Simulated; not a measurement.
# CdS (F-43m): H_i (bond centre, by S), q = 0

Aim: the structure, spin and electronic states of H_i (bond centre, by S) in CdS (F-43m) with charge 0. The model is a cell of 54 host atoms with 1 H put in.

Calculated with an electronic-structure code; plane-wave PAW DFT, r2SCAN; relaxation and single points of a defect supercell.

## (1) Set-up

The cell holds 55 atoms: 27 Cd, 27 S and 1 H. Its edges and angles: a = 12.471 Å, b = 12.471 Å, c = 12.471 Å, α = 60.0°, β = 60.0°, γ = 60.0°. It derives from CdS (space group F-43m). Nearest the centre at fractional (0.292, 0.625, 0.625): H55 at 0.00 Å, Cd35 at 1.27 Å, S10 at 1.27 Å, S28 at 3.20 Å, S16 at 3.20 Å, S12 at 3.20 Å, Cd29 at 3.20 Å, Cd33 at 3.20 Å.

As a file:

```xyz
55
Lattice="0.0000 8.8180 8.8180 8.8180 0.0000 8.8180 8.8180 8.8180 0.0000" Properties=species:S:1:pos:R:3 pbc="T T T"
Cd    0.0000    0.0000    0.0000
S     4.4090    4.4090    4.4090
Cd    2.9393    2.9393    0.0000
S     7.3484    7.3484    4.4090
Cd    5.8787    5.8787    0.0000
S    10.2877   10.2877    4.4090
Cd    2.9393    0.0000    2.9393
S     7.3484    4.4090    7.3484
Cd    5.8787    2.9393    2.9393
S    10.2877    7.3484    7.3484
Cd    8.8180    5.8787    2.9393
S    13.2270   10.2877    7.3484
Cd    5.8787    0.0000    5.8787
S    10.2877    4.4090   10.2877
Cd    8.8180    2.9393    5.8787
S    13.2270    7.3484   10.2877
Cd   11.7574    5.8787    5.8787
S    16.1664   10.2877   10.2877
Cd    0.0000    2.9393    2.9393
S     4.4090    7.3484    7.3484
Cd    2.9393    5.8787    2.9393
S     7.3484   10.2877    7.3484
Cd    5.8787    8.8180    2.9393
S    10.2877   13.2270    7.3484
Cd    2.9393    2.9393    5.8787
S     7.3484    7.3484   10.2877
Cd    5.8787    5.8787    5.8787
S    10.2877   10.2877   10.2877
Cd    8.8180    8.8180    5.8787
S    13.2270   13.2270   10.2877
Cd    5.8787    2.9393    8.8180
S    10.2877    7.3484   13.2270
Cd    8.8180    5.8787    8.8180
S    13.2270   10.2877   13.2270
Cd   11.7574    8.8180    8.8180
S    16.1664   13.2270   13.2270
Cd    0.0000    5.8787    5.8787
S     4.4090   10.2877   10.2877
Cd    2.9393    8.8180    5.8787
S     7.3484   13.2270   10.2877
Cd    5.8787   11.7574    5.8787
S    10.2877   16.1664   10.2877
Cd    2.9393    5.8787    8.8180
S     7.3484   10.2877   13.2270
Cd    5.8787    8.8180    8.8180
S    10.2877   13.2270   13.2270
Cd    8.8180   11.7574    8.8180
S    13.2270   16.1664   13.2270
Cd    5.8787    5.8787   11.7574
S    10.2877   10.2877   16.1664
Cd    8.8180    8.8180   11.7574
S    13.2270   13.2270   16.1664
Cd   11.7574   11.7574   11.7574
S    16.1664   16.1664   16.1664
H    11.0225    8.0832    8.0832
```

Screening for the image-charge correction: ε∞ = 6.49, ε0 = 10.34, computed on the host (DFPT, PBEsol, on the r2SCAN cell), and a cell off the functional's own equilibrium shifts the ionic part.

The cell's shortest repeat is 12.5 Å.

Spin is on, and the cell's moment is fixed at 1 μB.

## (2) Geometry, r2SCAN

Random displacements of about 0.05 Å break the site symmetry at the start, so that the relaxation can reach a distorted minimum if there is one. Forces are taken at one point at (¼, ¼, ¼). The electron count is odd, so at least one spin is unpaired; this run locks the moment at 1 μB.

Input file q0_M1.relax/input.yaml:

```yaml
crystal:
  lattice:
    - [0.0, 2.93934313, 2.93934313]
    - [2.93934313, 0.0, 2.93934313]
    - [2.93934313, 2.93934313, 0.0]
  atoms:
    - { symbol: Cd, position: [0.0, 0.0, 0.0] }
    - { symbol: S, position: [0.75, 0.75, 0.75] }
  supercell: [3, 3, 3]
  defects: [{ interstitial: { symbol: H, position: [0.291667, 0.625, 0.625] } }]
basis:
  ecutwfc: 500
  xc_grid: 2
hamiltonian:
  xc: r2scan
  pseudopotentials: { kind: paw, paw: { folder: soft_1 } }
kpoints:
  mp_grid: { grid: [1, 1, 1], shift: [0.25, 0.25, 0.25] }
magnetization:
  spin_polarized: true
  initial_magnetization: 1
  spin_locking: { lock_magnetization: hard }
scf:
  occupations: { method: fixed }
  max_iter: 60
output:
  forces: true
  charged_corrections: { epsilon: 6.49, static_epsilon: 10.34 }
relax:
  f_tol: 0.02
  max_steps: 80
  random_displacement: { amplitude: 0.05, seed: 8544 }
checkpoint:
  write: "../q0_M1.relax.run"
  compress: false
  write_wavefunctions: true
  write_every: 100000
```

Launch:

```
> dft run input.yaml --threads 4 --pin off --max-ram 15073MiB --backend cpu --events-out ev --progress --plain --runs-dir out
```

Numbers of over 12 decimals in the logs are rounded to 6 here.

The program printed:

```text
[... repeated set-up lines and file paths are left out, and long positions are rounded to six places ...]
Warning: This run holds its total moment fixed (magnetization.spin_locking.lock_magnetization: hard) and mixes its density by anderson or broyden (scf.mixing.algorithm, typed or taken by auto). [...]
Engine: dft, aarch64-unknown-linux-gnu
Pseudopotentials: kind: paw
Pseudopotential: Cd, paw, valence charge 20, recommended cutoff 500 eV (meta_gga), soft_1/Cd.paw
Pseudopotential: S, paw, valence charge 6, recommended cutoff 500 eV (meta_gga), soft_1/S.paw
Pseudopotential: H, paw, valence charge 1, recommended cutoff 500 eV (meta_gga), soft_1/H.paw
Functional definition: r2SCAN
  parameter k0 = 0.174
  parameter k1 = 0.065
  parameter a1 = 4.9479
  exchange = r2scan_x(k0 = k0, k1 = k1, a1 = a1)
  correlation = r2scan_c
Crystal: 55 atoms, lattice volume = 1371.338 Å³
Basis set: ecut = 500 eV, 34717 PW (Γ), exchange–correlation on 192×192×192 points (8 copies of the dense FFT grid, shifted against one another)
Bands: 423, of which v1, the nominal top of the filled ones, is band 352 counted from 1 (351 counted from 0)
Symmetry: 1 space group operations
k-points: 1
Non-local potential: Cd, projectors of the file, l = 0: 3, l = 1: 2, l = 2: 2, l = 3: 1
Non-local potential: S, projectors of the file, l = 0: 2, l = 1: 2, l = 2: 1
Non-local potential: H, projectors of the file, l = 0: 2, l = 1: 1
PAW form: soft (Blöchl's): semilocal exchange-correlation on the pseudo side does not see the compensation charge
PAW frozen core: Cd, regenerated for the run's functional (the file was generated under x = pbe(κ = 0.804, μ = 0.219515), c = pbe(β = 0.066725))
PAW frozen core: S, regenerated for the run's functional (the file was generated under x = pbe(κ = 0.804, μ = 0.219515), c = pbe(β = 0.066725))
PAW one-centre angular grid: Cd, 590 points (default); XC on 160 Gauss nodes
PAW one-centre angular grid: S, 302 points (default); XC on 160 Gauss nodes
PAW one-centre angular grid: H, 302 points (default); XC on 160 Gauss nodes
Initial density: superposition of atomic densities (chi_scale 0.1, normalization cell, long waves kept (reshape's long-wave potential 0.02 eV rms))
Starting moments: Σ|m| = 1 μB on 55 of 55 sites
Initial wavefunctions: pseudopotential atomic-orbital guess
Functional: x = r2scan, c = r2scan; τ floored in thin density (d = 2e-4 eV/Å³)
iter 1 solved again at ethr=1.84e-3 eV; its pass at ethr=3.10e-3 eV (dr2=1.30e1 eV) is discarded
SCF iter   1: F=—  HF=-247751.072308 eV  |F-HF|=—  |Δ(HF+E_count)|=         —  Δρ=1.68e-2 (↑1.58e-2 ↓1.68e-2)  dr2=1.29e1  dr2_τ=1.42e-1  dr2_m=6.92e-3  M=1.000 μB ∫|m|=1.000 μB  β_m=1.20  ethr=1.84e-3  ⟨swp⟩=1.0  Hψ=3708  notcnv=0  defer=126
preconditioner: auto → Resta (q_TF=auto, 2.441 Å⁻¹)  ε∞=4.2  [insulator: Δε(μ)=1.207 eV  Ē_g=12.371 eV  n_scr=330 (ndim 8)  ℏωp=22.1 eV  f_vac=0.078  ε∞_Penn≈4.2]
spin=Collinear: Resta preconditioning applied to the charge; magnetization (m = ρ↑ − ρ↓) channel mixes plain (no charge-response kernel on spin).
SCF iter   2: F=—  HF=-247750.466599 eV  |F-HF|=—  |Δ(HF+E_count)|=   6.06e-1  Δρ=1.12e-2 (↑1.12e-2 ↓1.12e-2)  dr2=6.02e0  dr2_τ=8.81e-2  dr2_m=1.16e-4  M=1.000 μB ∫|m|=1.028 μB  β_m=1.20  ethr=1.84e-3  ⟨swp⟩=2.0  Hψ=725  notcnv=0  defer=138  κ⁻¹=1.0e0(r=1)
SCF iter   3: F=—  HF=-247750.573228 eV  |F-HF|=—  |Δ(HF+E_count)|=   1.07e-1  Δρ=4.42e-3 (↑4.42e-3 ↓4.33e-3)  dr2=9.09e-1  dr2_τ=5.95e-3  dr2_m=3.54e-4  M=1.000 μB ∫|m|=1.059 μB  β_m=1.20  ethr=8.56e-4  ⟨swp⟩=4.0  Hψ=1645  notcnv=0  defer=139  κ⁻¹=6.2e-2(r=2)
SCF iter   4: F=—  HF=-247750.658617 eV  |F-HF|=—  |Δ(HF+E_count)|=   8.54e-2  Δρ=2.22e-3 (↑2.16e-3 ↓2.22e-3)  dr2=2.23e-1  dr2_τ=1.37e-3  dr2_m=8.51e-5  M=1.000 μB ∫|m|=1.059 μB  β_m=1.20  ethr=1.29e-4  ⟨swp⟩=3.0  Hψ=1213  notcnv=0  defer=139  κ⁻¹=1.7e-2(r=3)
SCF iter   5: F=—  HF=-247750.683444 eV  |F-HF|=—  |Δ(HF+E_count)|=   2.48e-2  Δρ=7.74e-4 (↑7.35e-4 ↓7.74e-4)  dr2=3.17e-2  dr2_τ=1.75e-4  dr2_m=6.37e-5  M=1.000 μB ∫|m|=1.056 μB  β_m=1.20  ethr=3.17e-5  ⟨swp⟩=3.0  Hψ=1213  notcnv=0  defer=139  κ⁻¹=1.1e-3(r=4)
SCF iter   6: F=—  HF=-247750.689891 eV  |F-HF|=—  |Δ(HF+E_count)|=   6.45e-3  Δρ=4.17e-4 (↑4.17e-4 ↓4.08e-4)  dr2=6.54e-3  dr2_τ=7.44e-5  dr2_m=9.24e-5  M=1.000 μB ∫|m|=1.062 μB  β_m=1.20  ethr=4.51e-6  ⟨swp⟩=2.0  Hψ=1211  notcnv=0  defer=139  κ⁻¹=4.1e-4(r=5)
SCF iter   7: F=—  HF=-247750.692003 eV  |F-HF|=—  |Δ(HF+E_count)|=   2.11e-3  Δρ=1.94e-4 (↑1.94e-4 ↓1.94e-4)  dr2=1.58e-3  dr2_τ=2.25e-5  dr2_m=8.28e-6  M=1.000 μB ∫|m|=1.059 μB  β_m=1.20  ethr=9.30e-7  ⟨swp⟩=2.0  Hψ=1337  notcnv=0  defer=139  κ⁻¹=8.9e-5(r=6)
SCF iter   8: F=—  HF=-247750.692952 eV  |F-HF|=—  |Δ(HF+E_count)|=   9.49e-4  Δρ=8.22e-5 (↑8.22e-5 ↓7.45e-5)  dr2=3.87e-4  dr2_τ=3.10e-6  dr2_m=1.94e-6  M=1.000 μB ∫|m|=1.058 μB  β_m=1.20  ethr=2.24e-7  ⟨swp⟩=2.0  Hψ=1209  notcnv=0  defer=139  κ⁻¹=2.3e-5(r=7)
SCF iter   9: F=—  HF=-247750.693063 eV  |F-HF|=—  |Δ(HF+E_count)|=   1.11e-4  Δρ=3.18e-5 (↑2.95e-5 ↓3.18e-5)  dr2=4.63e-5  dr2_τ=7.86e-7  dr2_m=4.76e-7  M=1.000 μB ∫|m|=1.058 μB  β_m=1.20  ethr=5.51e-8  ⟨swp⟩=2.0  Hψ=1207  notcnv=0  defer=139  κ⁻¹=4.3e-6(r=8)
SCF iter  10: F=—  HF=-247750.693077 eV  |F-HF|=—  |Δ(HF+E_count)|=   1.48e-5  Δρ=1.86e-5 (↑1.86e-5 ↓1.81e-5)  dr2=1.06e-5  dr2_τ=3.16e-7  dr2_m=2.47e-7  M=1.000 μB ∫|m|=1.058 μB  β_m=1.20  ethr=1.42e-9  ⟨swp⟩=4.0  Hψ=2679  notcnv=0  κ⁻¹=2.0e-6(r=8)
SCF iter  11: F=—  HF=-247750.693081 eV  |F-HF|=—  |Δ(HF+E_count)|=   3.88e-6  Δρ=9.84e-6 (↑9.40e-6 ↓9.84e-6)  dr2=2.69e-6  dr2_τ=6.26e-8  dr2_m=8.83e-8  M=1.000 μB ∫|m|=1.059 μB  β_m=1.20  ethr=1.42e-9  ⟨swp⟩=4.0  Hψ=2208  notcnv=0  κ⁻¹=3.3e-6(r=8)
SCF iter  12: F=-247750.693080 eV  HF=-247750.693081 eV  |F-HF|=7.59e-7  |Δ(HF+E_count)|=   1.93e-7  Δρ=4.30e-6 (↑4.30e-6 ↓4.25e-6)  dr2=7.52e-7  dr2_τ=8.34e-9  dr2_m=2.51e-8  M=1.000 μB ∫|m|=1.058 μB  ethr=3.83e-10  ⟨swp⟩=3.0  Hψ=2044  notcnv=0
SCF 1 converged in 12 iterations: F = -247750.693080 eV  dr2 = 7.52e-7
  greatest PAW one-centre occupation: 1.002 electrons in one spin orbital (limit 2), on the Cd atom at site 34 (counted from 0), in its partial waves of l = 0
relax step   1: F+E_penalty+E_count = -247750.69308039 eV  Δ(F+E_penalty+E_count) = +0.000e0 eV  max|allowed force component| = 1.017e1 eV/Å  Δτ_max = 0.0000 Å  (12 SCF iters, dr2 threshold 1.00e-5 eV, accepted)
[... the SCF cycles and remarks between the steps are left out from here to the last step ...]
relax step   2: F+E_penalty+E_count = -247754.09091321 eV  Δ(F+E_penalty+E_count) = -3.398e0 eV  max|allowed force component| = 3.960e0 eV/Å  Δτ_max = 0.1820 Å  (8 SCF iters, dr2 threshold 1.00e-4 eV, accepted)
relax step   3: F+E_penalty+E_count = -247755.17596391 eV  Δ(F+E_penalty+E_count) = -1.085e0 eV  max|allowed force component| = 1.305e0 eV/Å  Δτ_max = 0.1922 Å  (7 SCF iters, dr2 threshold 1.00e-4 eV, accepted)
relax step   4: F+E_penalty+E_count = -247755.51806532 eV  Δ(F+E_penalty+E_count) = -3.421e-1 eV  max|allowed force component| = 6.726e-1 eV/Å  Δτ_max = 0.1660 Å  (7 SCF iters, dr2 threshold 1.00e-4 eV, accepted)
relax step   5: F+E_penalty+E_count = -247755.59103426 eV  Δ(F+E_penalty+E_count) = -7.297e-2 eV  max|allowed force component| = 9.223e-1 eV/Å  Δτ_max = 0.1827 Å  (7 SCF iters, dr2 threshold 4.91e-5 eV, accepted)
relax step   6: F+E_penalty+E_count = -247755.64877854 eV  Δ(F+E_penalty+E_count) = -5.774e-2 eV  max|allowed force component| = 1.507e-1 eV/Å  Δτ_max = 0.1759 Å  (6 SCF iters, dr2 threshold 1.00e-4 eV, accepted)
relax step   7: F+E_penalty+E_count = -247755.65390140 eV  Δ(F+E_penalty+E_count) = -5.123e-3 eV  max|allowed force component| = 2.141e-1 eV/Å  Δτ_max = 0.1745 Å  (9 SCF iters, dr2 threshold 1.42e-6 eV, accepted)
relax step   8: F+E_penalty+E_count = -247755.65950597 eV  Δ(F+E_penalty+E_count) = -5.605e-3 eV  max|allowed force component| = 1.178e-2 eV/Å  Δτ_max = 0.0460 Å  (7 SCF iters, dr2 threshold 2.87e-6 eV, accepted)
iter 1 solved again at ethr=1.86e-10 eV; its pass at ethr=3.10e-3 eV (dr2=1.31e-6 eV) is discarded
SCF iter   1: F=—  HF=-247755.659505 eV  |F-HF|=—  |Δ(HF+E_count)|=         —  Δρ=6.66e-6 (↑6.50e-6 ↓6.66e-6)  dr2=1.31e-6  dr2_τ=1.87e-8  dr2_m=1.40e-8  M=1.000 μB ∫|m|=1.057 μB  β_m=1.20  ethr=1.86e-10  ⟨swp⟩=1.0  Hψ=2210  notcnv=0  defer=128
SCF iter   2: F=—  HF=-247755.659506 eV  |F-HF|=—  |Δ(HF+E_count)|=   3.11e-7  Δρ=4.81e-6 (↑4.81e-6 ↓4.78e-6)  dr2=8.04e-7  dr2_τ=7.97e-9  dr2_m=5.26e-10  M=1.000 μB ∫|m|=1.057 μB  β_m=1.20  ethr=1.86e-10  ⟨swp⟩=2.0  Hψ=1139  notcnv=0  defer=128  κ⁻¹=1.0e0(r=1)
SCF iter   3: F=—  HF=-247755.659506 eV  |F-HF|=—  |Δ(HF+E_count)|=   4.92e-7  Δρ=1.27e-6 (↑1.21e-6 ↓1.27e-6)  dr2=1.20e-7  dr2_τ=1.24e-9  dr2_m=4.63e-9  M=1.000 μB ∫|m|=1.057 μB  β_m=1.20  ethr=1.14e-10  ⟨swp⟩=3.0  Hψ=1426  notcnv=0  defer=128  κ⁻¹=5.9e-2(r=2)
SCF iter   4: F=-247755.659506 eV  HF=-247755.659506 eV  |F-HF|=6.05e-9  |Δ(HF+E_count)|=   1.25e-8  Δρ=9.10e-7 (↑9.10e-7 ↓9.05e-7)  dr2=4.86e-8  dr2_τ=2.97e-10  dr2_m=1.17e-10  M=1.000 μB ∫|m|=1.057 μB  ethr=1.42e-11  ⟨swp⟩=4.0  Hψ=2400  notcnv=0
SCF 9 converged in 4 iterations: F = -247755.659506 eV  dr2 = 4.86e-8
relax step   9: F+E_penalty+E_count = -247755.65950617 eV  Δ(F+E_penalty+E_count) = -1.944e-7 eV  max|allowed force component| = 1.184e-2 eV/Å  Δτ_max = 0.0000 Å  (4 SCF iters, accepted)
NSCF: frozen V_eff on 1 k-points
the band table was solved once a step of the walk had ended and its energy, with any forces and stress, was formed, with the checks that follow a solve (3446 applications of the Hamiltonian). They found nothing against the state; [...]
iter 1 solved again at ethr=6.96e-12 eV; its pass at ethr=3.10e-3 eV (dr2=4.90e-8 eV) is discarded
SCF iter   1: F=—  HF=-247755.659506 eV  |F-HF|=—  |Δ(HF+E_count)|=         —  Δρ=9.11e-7 (↑9.11e-7 ↓9.06e-7)  dr2=4.87e-8  dr2_τ=2.97e-10  dr2_m=1.16e-10  M=1.000 μB ∫|m|=1.057 μB  β_m=1.20  ethr=6.96e-12  ⟨swp⟩=1.5  Hψ=2353  notcnv=0
SCF iter   2: F=-247755.659506 eV  HF=-247755.659506 eV  |F-HF|=7.65e-9  |Δ(HF+E_count)|=   3.06e-9  Δρ=6.71e-7 (↑6.70e-7 ↓6.71e-7)  dr2=3.05e-8  dr2_τ=1.50e-10  dr2_m=7.75e-12  M=1.000 μB ∫|m|=1.057 μB  ethr=6.93e-12  ⟨swp⟩=3.0  Hψ=1559  notcnv=0
SCF 10 converged in 2 iterations: F = -247755.659506 eV  dr2 = 3.05e-8
NSCF: frozen V_eff on 1 k-points
the band table was solved once a step of the walk had ended and its energy, with any forces and stress, was formed, with the checks that follow a solve (2382 applications of the Hamiltonian). They found nothing against the state; [...]
SCF converged after 2 iterations
Stability not checked: this state was not tested for a lower state beside it, because the mixer in use, unlike msr1, does not test its closes by its own steps (another_mixer; see scf.mixing.algorithm and scf.lower_state_search)
Magnetization: 1.0000 μB (352.0000 up, 351.0000 down)
Absolute magnetization: 1.0677 μB (∫|ρ↑−ρ↓|, with the PAW one-centre terms)
Spin contamination: 0.0002 ħ² per cell (⟨S²⟩ above its minimum at these occupations)
Per-site moments (μB) at R_I (Å): [(0.00508217, 1.045928), (0.011678, 1.041728), (0.00491919, 1.042040), [... 52 left out ...]
Free energy (F): -247755.659506 eV
Harris-Foulkes:  -247755.659506 eV  (|F-HF|=7.65e-9)
Internal energy: -247755.659506 eV  (E = F + TS)
E sigma→0 (E₀):  -247755.659506 eV
Fermi energy:    8.270006 (↑ 8.270006, ↓ 6.315787) eV
--- Per-component energies (eV) ---
  E_band       = -14584.109522
  E_kinetic    = 14759.879754
  E_local      = -110498.456728  (includes V_loc(G=0)·N_el)
  E_nonlocal   = 4209.540921
  E_hartree    = 50306.315621
  E_xc         = -6287.691345
  E_vxc        = -8265.836057  (∫ρ·V_xc dr)
  E_paw        = -127951.302602  (= ΣΔE_a)
  E_vpaw       = -15917.974624  (= ΣTr[D̂ρ^β])
  E_aug_tail   = 0.000274  (compensation charges beyond the density's cutoff)
  E_vtau       = 516.104863  (kinetic-family band-sum trace: ∫τ·v_τ [+ j·A + Jᵃ·Aᵃ] dr)
  E_ewald      = -72275.733052
  E_core_change = -18.212349  (= ΣΔE_core)
  E_smearing   = -0.000000  (= −TS)
  E_closure    = 0.000000  (closes the sum)
  Σ components = -247755.659506   (vs F -247755.659506, Δ=0.00e0)
--- Forces (eV/Å), atoms counted from 1 ---
  atom   1  Cd    -0.00139017     0.00143638     0.00139368
  atom   2  S     -0.00197613    -0.00079787    -0.00032989
  [... 7 atoms left out ...]
  atom  10  S      0.01037182     0.01186922     0.01114817
  [... 1 atom left out ...]
  atom  12  S      0.00189740     0.00286437    -0.00383161
  [... 3 atoms left out ...]
  atom  16  S      0.00164907    -0.00337944     0.00212679
  atom  17  Cd    -0.00069904    -0.00079543     0.00106276
  [... 10 atoms left out ...]
  atom  28  S     -0.00312687     0.00175748     0.00251901
  atom  29  Cd    -0.00134690    -0.00062927    -0.00046643
  [... 3 atoms left out ...]
  atom  33  Cd    -0.00313203    -0.00347453     0.00159549
  [... 1 atom left out ...]
  atom  35  Cd     0.00346346     0.00338404    -0.00144895
  [... 15 atoms left out ...]
  atom  51  Cd     0.00208313     0.00158589    -0.00003351
  [... 3 atoms left out ...]
  atom  55  H     -0.00317730    -0.00285972    -0.00261721
  max |Σ_I F_I| component: 9.09e-4 eV/Å
--- Band table (eV) ---
  k-point 0 ↑: bands = ["-98.2508", "-97.8120", "-97.8111", "-97.8104", [... 415 left out ...] "13.9713", "13.9927", "14.0442", "14.0451"]
  k-point 0 ↓: bands = ["-98.2475", "-97.8115", "-97.8106", "-97.8100", [... 415 left out ...] "13.9953", "14.0235", "14.0691", "14.0700"]
--- Relaxed structure (9 steps of the walk, 9 accepted, 0 SCFs on fresh bases) ---
  F+E_penalty+E_count = -247755.65950617 eV   max|allowed force component| = 1.184e-2 eV/Å
  atoms:
    - { symbol: Cd, position: [-0.000110, 0.000996, 0.000803] }
    - { symbol: S, position: [0.249282, 0.250830, 0.250130] }
    [... 7 atoms left out ...]
    - { symbol: S, position: [0.236550, 0.571052, 0.571178] }
    [... 1 atom left out ...]
    - { symbol: S, position: [0.247597, 0.581719, 0.922499] }
    [... 3 atoms left out ...]
    - { symbol: S, position: [0.247338, 0.923559, 0.581064] }
    - { symbol: Cd, position: [-0.019551, 0.673287, 0.673248] }
    [... 10 atoms left out ...]
    - { symbol: S, position: [0.589494, 0.581240, 0.581017] }
    - { symbol: Cd, position: [0.339130, 0.315029, 0.673277] }
    [... 3 atoms left out ...]
    - { symbol: Cd, position: [0.339214, 0.673427, 0.315291] }
    [... 1 atom left out ...]
    - { symbol: Cd, position: [0.358323, 0.692296, 0.691104] }
    [... 15 atoms left out ...]
    - { symbol: Cd, position: [0.667703, 0.670081, 0.329402] }
    [... 3 atoms left out ...]
    - { symbol: H, position: [0.279635, 0.614982, 0.616176] }
```

The job ended after 13 min (4 threads of Arm Neoverse V2, shared host; peak memory 8.1 GiB; 53 min of CPU time).

Step by step:

| step | energy less that of the first step (eV) | largest force component (eV/Å) |
| --- | --- | --- |
| 1 | 0.0000 | 10.1735 |
| 2 | -3.3978 | 3.9597 |
| 3 | -4.4829 | 1.3045 |
| 4 | -4.8250 | 0.6726 |
| 5 | -4.8980 | 0.9223 |
| 6 | -4.9557 | 0.1507 |
| 7 | -4.9608 | 0.2141 |
| 8 | -4.9664 | 0.0118 |
| 9 | -4.9664 | 0.0118 |

The atoms that moved most (Å, from the sites as typed, ahead of the random displacement, the mean shift of all atoms taken out):

| atom | dx | dy | dz | length |
| --- | --- | --- | --- | --- |
| Cd35 | 0.435 | 0.436 | 0.445 | 0.760 |
| S10 | -0.222 | -0.225 | -0.228 | 0.390 |
| H55 | -0.172 | -0.183 | -0.196 | 0.319 |
| Cd17 | 0.110 | -0.114 | -0.115 | 0.196 |
| Cd29 | -0.109 | 0.110 | -0.112 | 0.191 |
| Cd33 | -0.106 | -0.107 | 0.110 | 0.186 |
| S28 | -0.045 | 0.035 | 0.034 | 0.066 |
| S16 | 0.035 | -0.043 | 0.036 | 0.066 |

The largest force component ends at 0.0118 eV/Å, within the tolerance of 0.02 eV/Å. The energy fell by 4.97 eV, counted from the randomly displaced start.

Neighbours of H55 at the end:

| atom | distance (Å) |
| --- | --- |
| S10 | 1.344 |
| Cd35 | 2.351 |
| Cd17 | 3.179 |
| Cd29 | 3.184 |
| Cd33 | 3.191 |
| S12 | 3.461 |
| S16 | 3.479 |
| S28 | 3.488 |

[end of part 1 of 2]

[Logs are printed without paths, hosts, clocks, repeated set-up lines and the standing remarks that a program may print on its own settings, such as how far it seeks lower states.]

[Hosts, paths, dates, database ids (printed as entryN), source tags and the programs' standing remarks are cut or masked in the printed files.]

[A defect's name tells the site on which it was built; relaxed atoms can leave that site.]

[For some hosts the program warned that the k-mesh of the response run may be too coarse for force constants and the static dielectric constant; such warnings are not shown here.]
